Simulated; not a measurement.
# LiF (Fm-3m): H_F, q = 0, part 2 of 2

One charge state (0) of a hydrogen on a lattice site in LiF (Fm-3m), run in a cell of 64 host atoms with 1 F taken out and 1 H put in.

Plane-wave PAW DFT, PBEsol; relaxation and single points of a defect supercell.

So far: The starting structure; Relaxing the atoms, PBEsol.

## 3. Levels and charges at this geometry

Level of this step: plane-wave PAW DFT, PBEsol; single point of a neutral defect supercell on the structure relaxed with PBEsol.

This run also reports how far each state near the gap is spread.

Input file q0.point/input.yaml:

```yaml
crystal:
  checkpoint: "../q0.relax_smeared.run"
  host: checkpoint
basis:
  ecutwfc: 420
  xc_grid: 2
hamiltonian:
  xc: pbesol
kpoints:
  mp_grid: { grid: [1, 1, 1] }
scf:
  occupations: { method: fermi_dirac, width: 0.01 }
  max_iter: 80
output:
  forces: true
  eigenvalues: true
  charged_corrections:
    epsilon: 2.09
    static_epsilon: 9.0
    defect_position: [0.25, 0.5, 0.5]
  eigenstates: { localisation: true }
  populations: true
  band_densities: [{ bands: [v1, v1] }, { bands: [c1, c1] }]
  write_density: true
  write_potential: true
  volumetric_format: npy
  elf: true
checkpoint:
  read: "../q0.relax_smeared.run"
  write: "../q0.point.run"
  compress: false
  write_wavefunctions: false
  write_every: 100000
```

Command:

```console
dft run input.yaml --threads 4 --pin off --max-ram 7536MiB --backend cpu --events-out ev --progress --plain --runs-dir out
```

Numbers of over 12 decimals in the logs are rounded to 6 here.

Output:

```text
[...]
Warning: at least one further symmetry operation maps every atom of the structure, as the run holds it, onto an atom to within 3.28e-5 (fractional), and is not used: no operation is sought that the atoms, as the run holds them, miss by more than 2.00e-5, [...]
crystal.checkpoint: the structure is that of <dir>, a `relax` run, at its step 5: its result, under pbesol at a charge of 0 e; 64 atoms read, 0 with a starting moment; crystal.structure_sha256 for this input is
[...]
Crystal: 64 atoms, lattice volume = 514.921 Å³
Basis set: ecut = 420 eV, 10059 PW (Γ), exchange–correlation on 108×108×108 points (8 copies of the dense FFT grid, shifted against one another)
Bands: 221, of which v1, the nominal top of the filled ones, is band 157 counted from 1 (156 counted from 0)
Symmetry: 1 space group operations
[...]
k-points: 1
[...]
Stability of the state it starts from, as read at its close in the unpolarized treatment: not read negative (Ritz values of 1 − χ₀K, real part plus size of imaginary part, from 0.95 to 1.1, by its mixing steps under no symmetry)
[...]
SCF iter   1: F=—  HF=-31422.429743 eV  |F-HF|=—  |Δ(HF+E_count)|=         —  Δρ=3.95e-6  dr2=5.60e-8  ethr=5.64e-11  ⟨swp⟩=3.0  Hψ=527  notcnv=0
[...]
SCF iter   2: F=-31422.429743 eV  HF=-31422.429743 eV  |F-HF|=4.80e-9  |Δ(HF+E_count)|=   8.62e-9  Δρ=1.68e-6  dr2=1.17e-8  ethr=1.78e-11  ⟨swp⟩=6.0  Hψ=916  notcnv=0
SCF 1 converged in 2 iterations: F = -31422.429743 eV  dr2 = 1.17e-8
[...]
SCF converged after 2 iterations
Free energy (F): -31422.429743 eV
[...]
Internal energy: -31422.429743 eV  (E = F + TS)
E sigma→0 (E₀):  -31422.429743 eV
Fermi energy:    6.591363 eV
[...]
--- Forces (eV/Å), atoms counted from 1 ---
  atom   1  Li     0.00012679     0.00004094     0.00030231
  atom   2  Li    -0.00007405     0.00015097     0.00001008
  [... 9 atoms left out ...]
  atom  12  Li    -0.00009507     0.00012710     0.00009649
  [... 6 atoms left out ...]
  atom  19  Li    -0.00015156    -0.00001823     0.00016401
  [... 5 atoms left out ...]
  atom  25  Li    -0.00005565     0.00011036     0.00001181
  [... 1 atom left out ...]
  atom  27  Li    -0.00002601    -0.00000298     0.00003009
  atom  28  Li    -0.00001953     0.00000464    -0.00000003
  atom  29  F      0.00013649     0.00007338    -0.00033582
  atom  30  F      0.00009028    -0.00026797    -0.00008265
  atom  31  H     -0.00009446    -0.00005017     0.00003900
  atom  32  F     -0.00020834    -0.00028121    -0.00035676
  [... 24 atoms left out ...]
  atom  57  Li     0.00020605    -0.00001640    -0.00000682
  [... 7 atoms left out ...]
  max |Σ_I F_I| component: 8.44e-4 eV/Å
--- Band table (eV) ---
[...]
--- Löwdin populations: 64 sites ---
  site symbol       q [e]
     0     Li      2.2220
     1     Li      2.2221
  [... 9 atoms left out ...]
    11     Li      2.2406
  [... 6 atoms left out ...]
    18     Li      2.2406
  [... 5 atoms left out ...]
    24     Li      2.2406
  [... 1 atom left out ...]
    26     Li      2.2406
    27     Li      2.2406
    28      F      7.7188
    29      F      7.7188
    30      H      1.5851
    31      F      7.7188
  [... 24 atoms left out ...]
    56     Li      2.2406
  [... 7 atoms left out ...]
  spilling = 0.006185 (of n_electrons = 314.000000)
--- Band densities, each state counted as filled ---
  window                                       electrons  max residual (eV)  cut levels
  bands: [v1, v1]                               2.000000             1.2e-9           0
  bands: [c1, c1]                               2.000000             4.5e-5           0
```

Wall time 1.1 s (4 threads of AMD EPYC 9R45, shared host); peak memory 0.68 GiB.

From eigenstates.tsv, first k-point; energies on the run's zero. The participation number counts the atoms that a state is spread over, of 64; bands count from 0.

| spin | band | energy (eV) | occupation | participation | largest share on | share |
| --- | --- | --- | --- | --- | --- | --- |
| both | 151 | 0.672 | 2.00 | 22.0 | F40 | 0.07 |
| both | 152 | 0.672 | 2.00 | 22.1 | F48 | 0.07 |
| both | 153 | 0.882 | 2.00 | 32.2 | F23 | 0.05 |
| both | 154 | 0.882 | 2.00 | 32.4 | F63 | 0.05 |
| both | 155 | 0.882 | 2.00 | 32.2 | F15 | 0.05 |
| both | 156 | 3.074 | 2.00 | 2.4 | H31 | 0.65 |
| both | 157 | 10.109 | 0.00 | 62.4 | F15 | 0.02 |
| both | 158 | 11.361 | 0.00 | 17.0 | H31 | 0.16 |
| both | 159 | 11.361 | 0.00 | 17.0 | H31 | 0.16 |
| both | 160 | 11.361 | 0.00 | 16.9 | H31 | 0.16 |
| both | 161 | 11.586 | 0.00 | 55.7 | Li1 | 0.02 |

Under PBEsol at the zone centre alone, the highest filled state is spread over 2 of 64 atoms, and the lowest empty one, 7.03 eV above it, is spread over 62 of 64 atoms.

Valence electrons by atom (Löwdin), nearest atoms first, with the excess over far atoms of the same element, which can also hold differences between inequivalent host sites (the log counts sites from 0):

| atom | distance from the centre (Å) | electrons | excess |
| --- | --- | --- | --- |
| H31 | 0.01 | 1.585 | - |
| Li28 | 2.01 | 2.241 | 0.019 |
| Li25 | 2.01 | 2.241 | 0.019 |
| Li27 | 2.01 | 2.241 | 0.019 |
| Li19 | 2.01 | 2.241 | 0.019 |
| Li57 | 2.02 | 2.241 | 0.019 |
| Li12 | 2.02 | 2.241 | 0.019 |
| F30 | 2.83 | 7.719 | 0.002 |

Smooth density of the highest filled band in the ac plane at fractional y = 0.500, through the centre, with atoms of Li and F and H within 0.45 Å of it.

Ten steps, logarithmic in the rise over the least value, from '_' (0.0 Å⁻³) to '@' (1.1 Å⁻³), each cell a mean:
```
____________________________________________
____________________________________________
____________________________________________
______________________....________________..
::..______..________..--::______________..--
==--______________..==--..________________::
--..____........____::::____________________
______::--==----..__________________________
____::==++**++==--..________________________
__..--++##%%##**==::________________________
__..==++%%@@@@##++--....__________________..
__..--++##@@%%**==::________________________
__..::==**##**++--::________________________
____..--======--::__________________________
..____..::::::::____....____________________
==::______________..==--____________________
--::______..______..::--::______________..--
..____________________::::______________..::
____________________________________________
____________________________________________
____________________________________________
____________________________________________
```
Columns run along a (8.0 Å), rows up along c (8.0 Å). Atoms in or near the plane, at fractional coordinates: Li at (0.00, 0.00), Li at (0.25, 0.25), F at (0.00, 0.25), F at (0.25, 0.00), Li at (0.00, 0.50), Li at (0.25, 0.75), F at (0.00, 0.75), H at (0.25, 0.50), Li at (0.50, 0.00), Li at (0.75, 0.25), F at (0.50, 0.25), F at (0.75, 0.00), Li at (0.50, 0.50), Li at (0.75, 0.75) and more.

Smooth density of the lowest empty band in the ac plane at fractional y = 0.500, through the centre, with atoms of Li and F and H within 0.45 Å of it.

Values in units of 1e-2 Å⁻³, 12 rows by 16 columns, each cell a mean:
```
0.4 0.4 0.3 0.8 1.4 0.2 0.5 0.3 0.4 0.2 0.2 0.5 0.9 0.1 0.3 0.3
0.2 0.4 0.6 0.5 0.4 0.6 0.6 0.2 0.1 0.2 0.3 0.2 0.2 0.3 0.3 0.1
1.7 0.1 0.3 0.3 0.4 0.3 0.2 0.7 2.7 0.3 0.2 0.4 0.6 0.2 0.1 1.8
0.3 0.0 0.1 0.1 0.3 0.0 0.0 0.1 0.6 0.2 0.4 0.4 0.4 0.4 0.3 0.5
0.1 0.0 0.0 0.1 0.1 0.0 0.0 0.1 0.2 0.6 0.6 0.3 0.2 0.4 0.6 0.4
0.4 0.1 0.1 0.9 1.3 0.3 0.0 0.3 0.4 0.5 0.3 1.4 2.6 0.2 0.5 0.3
0.2 0.0 0.1 0.6 0.8 0.2 0.0 0.2 0.3 0.5 0.3 0.8 1.4 0.2 0.6 0.4
0.1 0.0 0.0 0.0 0.1 0.0 0.0 0.1 0.2 0.5 0.6 0.4 0.3 0.5 0.6 0.3
0.9 0.1 0.1 0.2 0.5 0.1 0.1 0.4 1.6 0.2 0.3 0.4 0.6 0.3 0.2 1.2
1.2 0.2 0.5 0.4 0.4 0.4 0.3 0.5 1.7 0.2 0.2 0.3 0.4 0.2 0.1 1.1
0.2 0.5 0.6 0.3 0.3 0.5 0.6 0.3 0.1 0.3 0.3 0.2 0.1 0.3 0.3 0.2
0.6 0.3 0.2 1.5 2.7 0.3 0.4 0.4 0.7 0.2 0.1 0.9 1.7 0.2 0.2 0.4
```
Columns run along a (8.0 Å), rows up along c (8.0 Å). Atoms in or near the plane, at fractional coordinates: Li at (0.00, 0.00), Li at (0.25, 0.25), F at (0.00, 0.25), F at (0.25, 0.00), Li at (0.00, 0.50), Li at (0.25, 0.75), F at (0.00, 0.75), H at (0.25, 0.50), Li at (0.50, 0.00), Li at (0.75, 0.25), F at (0.50, 0.25), F at (0.75, 0.00), Li at (0.50, 0.50), Li at (0.75, 0.75) and more.

Electrostatic potential energy in the ac plane at fractional y = 0.500, through the centre, with atoms of Li and F and H within 0.45 Å of it. With pseudopotentials it is smooth inside the atoms' cores, unlike the true potential.

Ten even steps from '_' (-39 eV) to '@' (7 eV), each cell a mean:
```
--++%%@@==__..##@@##==--++%%@@--__..##@@##==
##%%@@@@%%**##@@@@@@####%%@@@@%%**##@@@@@@##
@@@@@@@@@@@@@@@@@@@@@@@@@@@@@@@@@@@@@@@@@@@@
++%%@@@@%%####@@@@@@##**%%@@@@%%####@@@@@@##
__--@@@@**--==##@@##..__--@@@@++--==##@@##..
__::%%%%++::--##@@**____::%%%%++::--##@@**__
::**@@@@##++++%%@@%%--::**@@@@##++++%%@@%%--
@@@@@@@@@@@@@@@@@@@@@@@@@@@@@@@@%%@@@@@@@@@@
%%@@@@@@@@@@@@@@@@@@@@%%@@@@@@@@%%@@@@@@@@@@
++##@@@@@@%%%%@@@@%%++++**@@@@**::--%%@@%%++
::++%%@@%%::==@@@@##--::==%%@@::____++@@##--
--++@@@@@@++**@@@@##==--++%%@@==__..##@@##==
##%%@@@@@@@@@@@@@@@@####%%@@@@%%**##@@@@@@##
@@@@@@@@@@@@@@@@@@@@@@@@@@@@@@@@@@@@@@@@@@@@
**%%@@@@%%####@@@@@@##**%%@@@@%%####@@@@@@##
__--@@@@**--==##@@##..__--@@@@++--==##@@##..
__::%%%%++::--##@@**____::%%%%++::--##@@**__
::**@@@@##++++%%@@%%==::**@@@@##++++%%@@%%==
%%@@@@@@@@%%%%@@@@@@@@%%@@@@@@@@%%@@@@@@@@@@
%%@@@@@@@@%%@@@@@@@@@@%%@@@@@@@@%%@@@@@@@@@@
++##@@@@**::--%%@@%%++++##@@@@**::--%%@@%%++
..++%%%%::____**@@##--..==%%@@::____++@@##--
```
Columns run along a (8.0 Å; values clipped at the 3rd and 97th percentile), rows up along c (8.0 Å). Atoms in or near the plane, at fractional coordinates: Li at (0.00, 0.00), Li at (0.25, 0.25), F at (0.00, 0.25), F at (0.25, 0.00), Li at (0.00, 0.50), Li at (0.25, 0.75), F at (0.00, 0.75), H at (0.25, 0.50), Li at (0.50, 0.00), Li at (0.75, 0.25), F at (0.50, 0.25), F at (0.75, 0.00), Li at (0.50, 0.50), Li at (0.75, 0.75) and more.

From the caveats of place-levels on the PBEsol run of this state at the zone centre alone, each cut to its opening words:

- charge 0: its only k-point is the zone centre, where a defect's energies can be off by tenths of an eV or more

## 4. Outcome

```yaml
charge: 0
total_moment: none, the run has no spin polarisation
energy_gained_in_the_first_finished_relaxation_of_this_state_as_set_up: 0.37 eV, from the randomly displaced start
largest_displacement_from_the_ideal_sites: 0.01 Å
neighbours_of_h31: Li 2.01, Li 2.01, Li 2.01, Li 2.01, Li 2.01, Li 2.01 Å
move_of_h31_off_its_site: 0.00 Å
highest_filled_state_at_the_first_k_point: spread over 2 of 64 atoms
lowest_empty_state_at_the_first_k_point: 7.03 eV above it, spread over 62 of 64 atoms
```

In words: At charge 0 the cell relaxes by 0.37 eV from its start (a figure that depends in part on that start) in its first finished relaxation; after the last one (PBEsol) atoms stand up to 0.01 Å from the ideal sites; at the first k-point the highest filled state is spread over 2 of 64 atoms and the lowest empty one lies 7.03 eV above it. place-levels (PBEsol) holds charge 0 at 0 μB. The energy fell by 0.367 eV from the randomly displaced start; against the sites as typed, Li19 ends farthest off, by 0.01 Å, once the mean shift is taken out. Limits: sampling at the zone centre alone can move energies of charged and open-shell states by tenths of an eV or more in cells of this size; the images are only 8.0 Å apart; PBEsol makes the gap too small and tends to spread out bound carriers.

[Logs are printed without paths, hosts, clocks, repeated set-up lines and the standing remarks that a program may print on its own settings, such as how far it seeks lower states.]

[Hosts, paths, dates, database ids (printed as entryN), source tags and the programs' standing remarks are cut or masked in the printed files.]

[A defect's name tells the site on which it was built; relaxed atoms can leave that site.]

[For some hosts the program warned that the k-mesh of the response run may be too coarse for force constants and the static dielectric constant; such warnings are not shown here.]
